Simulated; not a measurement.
# The hydrogen interstitial H_i (10-fold void) in C (Fd-3m) at charge 0, part 2 of 2

One charge state (0) of a hydrogen interstitial in C (Fd-3m), run in a cell of 128 host atoms with 1 H put in.

Plane-wave PAW DFT, PBEsol; relaxation and single points of a defect supercell.

So far: The starting structure; Geometry, PBEsol.

**3. Single point on the relaxed structure**

Level of this step: plane-wave PAW DFT, PBEsol; single point of a neutral defect supercell on the structure relaxed with PBEsol.

Defect states can disperse in a cell of this size, so the energy is taken again at a 2×2×2 shifted mesh, on the relaxed structure. This run also reports how far each state near the gap is spread, and the spin density at the nuclei.

The sampling is now a 2×2×2 shifted mesh.

Contents of q0_M1.point/input.yaml:

```yaml
crystal:
  checkpoint: "../q0_M1.relax.run"
  host: checkpoint
basis:
  ecutwfc: 420
  xc_grid: 2
hamiltonian:
  xc: pbesol
kpoints:
  mp_grid: { grid: [2, 2, 2], shift: [0.5, 0.5, 0.5] }
magnetization:
  spin_polarized: true
  initial_magnetization: 1
  spin_locking: { lock_magnetization: hard }
scf:
  occupations: { method: fermi_dirac, width: 0.01 }
  max_iter: 80
output:
  forces: true
  eigenvalues: true
  charged_corrections:
    epsilon: 5.87
    static_epsilon: 5.87
    defect_position: [0.1875, 0.6875, 0.6875]
  eigenstates: { localisation: true }
  populations: true
  efg: {}
  band_densities: [{ bands: [v1, v1] }, { bands: [c1, c1] }]
  write_density: true
  write_potential: true
  volumetric_format: npy
checkpoint:
  read: "../q0_M1.relax.run"
  write: "../q0_M1.point.run"
  compress: false
  write_wavefunctions: false
  write_every: 100000
```

Run with:

```bash
$ dft run input.yaml --threads 8 --pin off --max-ram 22609MiB --backend cpu --events-out ev --progress --plain --runs-dir out
```

Numbers of over 12 decimals in the logs are rounded to 6 here.

The log of the run:

```text
[...]
crystal.checkpoint: the structure is that of <dir>, a `relax` run, at its step 7: its result, under pbesol at a charge of 0 e; 129 atoms read, 0 with a starting moment; crystal.structure_sha256 for this input is
[...]
Crystal: 129 atoms, lattice volume = 718.125 Å³
Basis set: ecut = 420 eV, 14163 PW (Γ), exchange–correlation on 144×144×144 points (8 copies of the dense FFT grid, shifted against one another)
Bands: 386, of which v1, the nominal top of the filled ones, is band 257 counted from 1 (256 counted from 0)
Symmetry: 1 space group operations
[...]
k-points: 4 of 8 (time reversal used)
[...]
Starting moments: Σ|m| = 1 μB on 129 of 129 sites; this step starts from the density that it was given
[...]
SCF iter   6: F=-31583.156419 eV  HF=-31583.156419 eV  |F-HF|=1.91e-9  |Δ(HF+E_count)|=   4.81e-9  Δρ=7.91e-7 (↑6.84e-7 ↓7.91e-7)  dr2=8.77e-9  dr2_m=3.34e-10  M=1.000 μB ∫|m|=1.066 μB  ethr=1.95e-11  ⟨swp⟩=13.0  Hψ=17539  notcnv=0
SCF 1 converged in 6 iterations: F = -31583.156419 eV  dr2 = 8.77e-9
[...]
SCF converged after 6 iterations
Stability checked in part: among states of this total moment the steps that led to this state did not find it unstable. No probe was made; neither looks for a lower state of another moment (fixed_total_moment; see scf.lower_state_search)
Magnetization: 1.0000 μB (257.0000 up, 256.0000 down)
Absolute magnetization: 1.0669 μB (∫|ρ↑−ρ↓|, with the PAW one-centre terms)
[...]
Per-site moments (μB) at R_I (Å): [(0.000215679, 0.634476), (0.000144186, 0.634113), (0.000237338, 0.634123), [... 126 left out ...]
Free energy (F): -31583.156419 eV
[...]
Internal energy: -31583.156419 eV  (E = F + TS)
E sigma→0 (E₀):  -31583.156419 eV
Fermi energy:    16.182018 (↑ 16.782322, ↓ 14.968262) eV
[...]
--- Forces (eV/Å), atoms counted from 1 ---
  atom   1  C      0.03735225     0.03651665     0.03799277
  atom   2  C     -0.03842963    -0.03573937    -0.03700357
  [... 21 atoms left out ...]
  atom  24  C     -0.04698015    -0.04834628    -0.10725601
  [... 5 atoms left out ...]
  atom  30  C     -0.04794588    -0.10596536    -0.04532123
  atom  31  C      0.07356910     0.00481292     0.00421551
  atom  32  C     -0.01357381    -0.01707591    -0.01478974
  [... 22 atoms left out ...]
  atom  55  C      0.00290000     0.07207836     0.00530543
  atom  56  C     -0.01571562    -0.01275839    -0.01334835
  [... 4 atoms left out ...]
  atom  61  C      0.00378018     0.00454720     0.07273240
  atom  62  C     -0.01530668    -0.01477647    -0.01375655
  atom  63  C      0.03957276     0.03913622     0.03920703
  [... 65 atoms left out ...]
  atom 129  H      0.02481613     0.02550593     0.02748765
  max |Σ_I F_I| component: 1.22e-6 eV/Å
--- PAW observables at the nuclei: V_zz in 10²¹ V/m², potentials from the cell's mean, atoms counted from 1 ---
  [... 46 lines on atoms farther from the defect left out ...]
  atom  24  C  V_zz =    -0.343341   η = 0.5191   by run symmetry: allowed
            electrostatic potential = -419.179443 V   contact ρ = 859.413751 e/Å³   contact ρ_s (e/Å³): all electrons +0.407368, valence +0.417213
  [... 10 lines on atoms farther from the defect left out ...]
  atom  30  C  V_zz =    -0.343329   η = 0.5194   by run symmetry: allowed
[...]
atom  31  C  V_zz =    -0.015610   η = 0.1345   by run symmetry: allowed
[...]
atom  32  C  V_zz =    -0.346611   η = 0.5729   by run symmetry: allowed
[...]
atom  55  C  V_zz =    -0.015963   η = 0.1163   by run symmetry: allowed
[...]
atom  56  C  V_zz =    -0.346309   η = 0.5726   by run symmetry: allowed
[...]
atom  61  C  V_zz =    -0.015880   η = 0.1266   by run symmetry: allowed
[...]
atom  62  C  V_zz =    -0.346175   η = 0.5729   by run symmetry: allowed
[...]
atom  63  C  V_zz =    -0.018417   η = 0.0026   by run symmetry: allowed
[...]
atom 129  H  V_zz =    -0.011511   η = 0.0620   by run symmetry: allowed
[...]
--- Band table (eV; the first three rows and the last of 8) ---
[...]
[... further k-points left out ...]
--- Löwdin populations: 129 sites ---
  site symbol       q [e]    m [muB]
     0      C      3.9874     0.0006
     1      C      3.9870     0.0003
  [... 21 atoms left out ...]
    23      C      3.9900     0.0326
  [... 5 atoms left out ...]
    29      C      3.9900     0.0326
    30      C      4.0112     0.0020
    31      C      3.9901     0.0325
  [... 22 atoms left out ...]
    54      C      4.0112     0.0020
    55      C      3.9901     0.0325
  [... 4 atoms left out ...]
    60      C      4.0112     0.0020
    61      C      3.9901     0.0325
    62      C      4.0109     0.0015
  [... 65 atoms left out ...]
   128      H      0.8266     0.4614
  spilling = 0.003284 (of n_electrons = 513.000000)
--- Band densities, each state counted as filled ---
  window                                       electrons  max residual (eV)  cut levels
  bands: [v1, v1]                    1.000000 + 1.000000             2.8e-4           0
  bands: [c1, c1]                    1.000000 + 1.000000             1.0e-4           2
```

Elapsed: 2.8 min, on 8 threads of Arm Neoverse V2, shared host; peak memory 9.2 GiB.

Reading the cycles: dr2 is the Hartree energy of the density residual (eV), the measure of convergence; HF is the Harris–Foulkes estimate of the energy, which meets the free energy F at convergence.

Under PBEsol at a 2×2×2 shifted mesh the largest force component on this structure is 0.11 eV/Å, so it isn't at rest in these settings.

From eigenstates.tsv, first k-point; energies on the run's zero. The participation number counts the atoms that a state is spread over, of 129; bands count from 0.

| spin | band | energy (eV) | occupation | participation | largest share on | share |
| --- | --- | --- | --- | --- | --- | --- |
| down | 250 | 12.004 | 1.00 | 94.3 | C63 | 0.02 |
| down | 251 | 12.265 | 1.00 | 128.2 | C72 | 0.01 |
| down | 252 | 12.265 | 1.00 | 128.2 | C34 | 0.01 |
| down | 253 | 12.788 | 1.00 | 128.2 | C63 | 0.01 |
| down | 254 | 13.300 | 1.00 | 128.2 | C31 | 0.01 |
| down | 255 | 13.301 | 1.00 | 128.2 | C61 | 0.01 |
| down | 256 | 16.629 | 0.00 | 10.3 | H129 | 0.29 |
| down | 257 | 18.036 | 0.00 | 127.9 | C49 | 0.01 |
| down | 258 | 18.036 | 0.00 | 127.9 | C30 | 0.01 |
| down | 259 | 18.052 | 0.00 | 124.4 | C63 | 0.01 |
| down | 260 | 18.092 | 0.00 | 122.3 | C61 | 0.01 |
| up | 251 | 12.257 | 1.00 | 128.2 | C97 | 0.01 |
| up | 252 | 12.258 | 1.00 | 128.2 | C34 | 0.01 |
| up | 253 | 12.780 | 1.00 | 128.1 | C63 | 0.01 |
| up | 254 | 13.293 | 1.00 | 128.1 | C33 | 0.01 |
| up | 255 | 13.293 | 1.00 | 128.1 | C71 | 0.01 |
| up | 256 | 15.498 | 1.00 | 7.5 | H129 | 0.35 |
| up | 257 | 18.027 | 0.00 | 127.9 | C24 | 0.01 |
| up | 258 | 18.027 | 0.00 | 127.9 | C30 | 0.01 |
| up | 259 | 18.043 | 0.00 | 124.5 | C63 | 0.01 |
| up | 260 | 18.084 | 0.00 | 122.3 | C61 | 0.01 |
| up | 261 | 18.084 | 0.00 | 122.3 | C55 | 0.01 |

Under PBEsol at the first k-point of a 2×2×2 shifted mesh, the highest filled state is spin up, spread over 7 of 129 atoms, and the lowest empty one, 1.13 eV above it, is spin down, spread over 10 of 129 atoms.

Valence electrons by atom (Löwdin), nearest atoms first, with the excess over far atoms of the same element, which can also hold differences between inequivalent host sites (the log counts sites from 0):

| atom | distance from the centre (Å) | electrons | excess |
| --- | --- | --- | --- |
| H129 | 0.01 | 0.827 | - |
| C63 | 1.54 | 4.011 | 0.024 |
| C31 | 1.54 | 4.011 | 0.024 |
| C55 | 1.55 | 4.011 | 0.024 |
| C61 | 1.55 | 4.011 | 0.024 |
| C32 | 1.80 | 3.990 | 0.003 |
| C24 | 1.80 | 3.990 | 0.003 |
| C56 | 1.80 | 3.990 | 0.003 |

The largest moments in the atoms' spheres: H129 0.36, C128 0.02, C48 0.02, C60 0.02, C64 0.02, C24 0.02 μB.

Isotropic hyperfine couplings from the contact spin densities (Fermi contact term with core polarisation, no dipolar part), the largest:

| atom | isotope | distance from the centre (Å) | contact spin density (e/Å³) | A (MHz) |
| --- | --- | --- | --- | --- |
| H129 | 1H | 0.01 | 1.82 | 1208.1 |
| C24 | 13C | 1.80 | 0.407 | 67.9 |
| C30 | 13C | 1.81 | 0.407 | 67.8 |
| C54 | 13C | 1.81 | 0.407 | 67.8 |
| C32 | 13C | 1.80 | 0.400 | 66.6 |
| C56 | 13C | 1.80 | 0.400 | 66.6 |
| C62 | 13C | 1.81 | 0.399 | 66.5 |
| C128 | 13C | 3.09 | 0.334 | 55.7 |
| C48 | 13C | 3.10 | 0.334 | 55.6 |
| C60 | 13C | 3.10 | 0.334 | 55.6 |

Spin density in the ac plane at fractional y = 0.688, through the centre, with atoms of H within 0.45 Å of it.

Values in units of 1e-1 e/Å³, 13 rows by 16 columns, each cell a mean:
```
0.0 0.0 0.0 0.0 0.0 0.0 0.0 0.0 0.0 0.0 0.0 0.0 0.0 0.0 0.0 0.0
0.0 0.0 0.0 0.0 0.0 0.0 0.0 0.0 0.0 0.0 0.0 0.0 0.0 0.0 0.0 0.0
0.1 0.0 0.2 0.1 0.1 0.0 0.0 0.0 0.0 0.0 0.0 0.0 0.0 0.0 0.0 0.0
0.1 0.2 3.3 3.3 0.2 0.1 0.0 0.0 0.0 0.0 0.0 0.0 0.0 0.0 0.0 0.0
0.0 0.0 1.4 3.8 0.7 0.0 0.0 0.0 0.0 0.0 0.0 0.0 0.0 0.0 0.0 0.0
0.0 0.0 0.0 0.1 0.1 0.0 0.0 0.0 0.0 0.0 0.0 0.0 0.0 0.0 0.0 0.0
0.0 0.0 0.0 0.1 0.1 0.1 0.0 0.0 0.0 0.0 0.0 0.0 0.0 0.0 0.0 0.0
0.0 0.0 0.0 0.0 0.0 0.0 0.0 0.0 0.0 0.0 0.0 0.0 0.0 0.0 0.0 0.0
0.0 0.0 0.0 0.0 0.0 0.0 0.0 0.0 0.0 0.0 0.0 0.0 0.0 0.0 0.0 0.0
0.0 0.0 0.0 0.0 0.0 0.0 0.0 0.0 0.0 0.0 0.0 0.0 0.0 0.0 0.0 0.0
0.0 0.0 0.0 0.0 0.0 0.0 0.0 0.0 0.0 0.0 0.0 0.0 0.0 0.0 0.0 0.0
0.0 0.0 0.0 0.0 0.0 0.0 0.0 0.0 0.0 0.0 0.0 0.0 0.0 0.0 0.0 0.0
0.0 0.0 0.0 0.0 0.0 0.0 0.0 0.0 0.0 0.0 0.0 0.0 0.0 0.0 0.0 0.0
```
Columns run along a (10.1 Å), rows up along c (10.1 Å). Atoms in or near the plane, at fractional coordinates: H at (0.19, 0.69).

Valence density in the ac plane at fractional y = 0.688, through the centre, with atoms of H within 0.45 Å of it. It is the smooth field of the valence electrons, not physical close to the nuclei.

Values in e/Å³, 13 rows by 16 columns, each cell a mean:
```
0.6 0.6 0.2 0.2 0.6 0.6 0.2 0.2 0.6 0.6 0.2 0.2 0.6 0.6 0.2 0.2
0.3 0.3 0.2 0.3 0.3 0.3 0.2 0.3 0.3 0.3 0.2 0.3 0.3 0.3 0.2 0.3
1.2 0.5 0.3 0.8 1.2 0.5 0.3 0.8 1.2 0.5 0.3 0.8 1.2 0.5 0.3 0.8
0.9 0.7 0.7 0.8 0.9 0.7 0.2 0.3 0.9 0.7 0.2 0.3 0.9 0.7 0.2 0.3
0.3 0.3 0.4 0.8 0.4 0.3 0.2 0.2 0.3 0.3 0.2 0.2 0.3 0.3 0.2 0.2
0.9 0.4 0.3 0.7 1.0 0.4 0.3 0.7 0.9 0.4 0.3 0.7 0.9 0.4 0.3 0.7
1.2 0.7 0.2 0.4 1.2 0.7 0.2 0.4 1.2 0.7 0.2 0.4 1.2 0.7 0.2 0.4
0.3 0.4 0.2 0.2 0.3 0.4 0.2 0.2 0.3 0.4 0.2 0.2 0.3 0.4 0.2 0.2
0.7 0.3 0.3 0.6 0.6 0.3 0.3 0.6 0.6 0.3 0.3 0.6 0.7 0.3 0.3 0.6
1.4 0.7 0.2 0.6 1.4 0.7 0.2 0.6 1.4 0.7 0.2 0.6 1.4 0.7 0.2 0.6
0.4 0.5 0.2 0.2 0.4 0.5 0.2 0.2 0.4 0.5 0.2 0.2 0.4 0.5 0.2 0.1
0.4 0.3 0.3 0.4 0.4 0.3 0.3 0.4 0.4 0.3 0.3 0.4 0.4 0.3 0.3 0.4
1.4 0.6 0.3 0.7 1.4 0.6 0.3 0.7 1.4 0.6 0.3 0.7 1.4 0.6 0.3 0.7
```
Columns run along a (10.1 Å), rows up along c (10.1 Å). Atoms in or near the plane, at fractional coordinates: H at (0.19, 0.69).

Electrostatic potential energy in the ac plane at fractional y = 0.688, through the centre, with atoms of H within 0.45 Å of it. With pseudopotentials it is smooth inside the atoms' cores, unlike the true potential.

Ten even steps from '_' (-17 eV) to '@' (15 eV), each cell a mean:
```
**++##@@@@@@@@**++**@@@@@@@@**++**@@@@@@@@**==##@@@@@@@@
@@%%%%@@@@@@@@@@%%%%@@@@@@@@@@%%%%@@@@@@@@@@%%%%@@@@@@@@
@@@@@@@@@@@@@@@@@@@@@@@@@@@@@@@@@@@@@@@@@@@@@@@@@@@@@@@@
%%@@@@@@@@%%##%%@@@@@@@@%%##%%@@@@@@@@%%##%%@@@@@@@@%%##
::++%%@@@@%%++::++%%@@@@%%++::++%%@@@@%%++::++%%@@@@%%++
__..**%%%%%%**....**@@@@@@**....**@@@@@@**....**@@@@@@**
**++**##==--##**++**@@@@@@@@**==**@@@@@@@@**==**@@@@@@@@
@@%%%%%%++__::%%%%%%@@@@@@@@@@%%%%@@@@@@@@@@%%%%@@@@@@@@
@@@@@@@@@@****%%@@@@@@@@@@@@@@@@@@@@@@@@@@@@@@@@@@@@@@@@
%%@@@@@@@@%%####%%@@@@@@%%%%%%@@@@@@@@%%##%%@@@@@@@@%%##
::++%%@@@@%%++::++%%@@@@%%++::++%%@@@@%%++::++%%@@@@%%++
....**@@@@@@**....**@@@@@@**....**@@@@@@**....**@@@@@@**
**==**@@@@@@%%**==**@@@@@@@@**==**@@@@@@%%**==**@@@@@@@@
@@%%%%@@@@@@@@@@%%%%@@@@@@@@@@%%%%@@@@@@@@@@%%%%@@@@@@@@
@@@@@@@@@@@@@@@@@@@@@@@@@@@@@@@@@@@@@@@@@@@@@@@@@@@@@@@@
%%@@@@@@@@%%%%%%@@@@@@@@%%%%%%@@@@@@@@%%%%%%@@@@@@@@%%%%
::++%%@@@@%%==::++%%@@@@%%==::++%%@@@@%%++::++%%@@@@%%++
....**@@@@@@**....**@@@@@@**....**@@@@@@**....**@@@@@@**
**==**@@@@@@@@**==**@@@@@@%%**==**@@@@@@@@**==**@@@@@@@@
@@%%%%@@@@@@@@@@%%%%@@@@@@@@@@%%%%@@@@@@@@@@%%%%@@@@@@@@
@@@@@@@@@@@@@@@@@@@@@@@@@@@@@@@@@@@@@@@@@@@@@@@@@@@@@@@@
%%@@@@@@@@%%##%%@@@@@@@@%%##%%@@@@@@@@%%##%%@@@@@@@@%%##
::++%%@@@@%%==::++%%@@@@%%==::++%%@@@@%%++::++%%@@@@%%++
__..**@@@@@@**....**@@@@@@**....**@@@@@@**....**@@@@@@**
```
Columns run along a (10.1 Å; values clipped at the 3rd and 97th percentile), rows up along c (10.1 Å). Atoms in or near the plane, at fractional coordinates: H at (0.19, 0.69).

**4. Outcome**

```json
{
  "charge": "0",
  "total moment": "1.00 μB, locked in the input",
  "energy gained in the first finished relaxation of this state as set up": "7.75 eV, from the start as set up",
  "largest displacement from the places given at the start": "0.03 Å",
  "neighbours of H129": "C 1.54, C 1.54, C 1.54, C 1.55, C 1.80, C 1.80, C 1.80, C 1.81, C 1.81, C 1.81 Å",
  "highest filled state at the first k-point": "spin up, spread over 7 of 129 atoms",
  "lowest empty state at the first k-point": "1.13 eV above it, spin down, spread over 10 of 129 atoms",
  "largest moment in an atom's sphere": "0.36 μB on H129",
  "largest contact hyperfine coupling": "1208 MHz (1H, H129)"
}
```

What this shows: At charge 0 the cell relaxes by 7.75 eV from its start (a figure that depends in part on that start) in its first finished relaxation; after the last one (PBEsol) atoms stand up to 0.03 Å from the places given at the start; at the first k-point the highest filled state is spread over 7 of 129 atoms and the lowest empty one lies 1.13 eV above it. place-levels (PBEsol) holds charge 0 at 1 μB, and puts (+1/0) at 2.08 eV and (0/−1) at 3.55 eV above the valence top, with a gap of 4.02 eV. The energy fell by 7.749 eV from the randomly displaced start; against the sites as typed, C56 ends farthest off, by 0.03 Å, once the mean shift is taken out. What this leaves open: PBEsol makes the gap too small and tends to spread out bound carriers; force components of up to 0.11 eV/Å remain in a run at the final settings.

[Logs are printed without paths, hosts, clocks, repeated set-up lines and the standing remarks that a program may print on its own settings, such as how far it seeks lower states.]

[Hosts, paths, dates, database ids (printed as entryN), source tags and the programs' standing remarks are cut or masked in the printed files.]

[A defect's name tells the site on which it was built; relaxed atoms can leave that site.]

[For some hosts the program warned that the k-mesh of the response run may be too coarse for force constants and the static dielectric constant; such warnings are not shown here.]
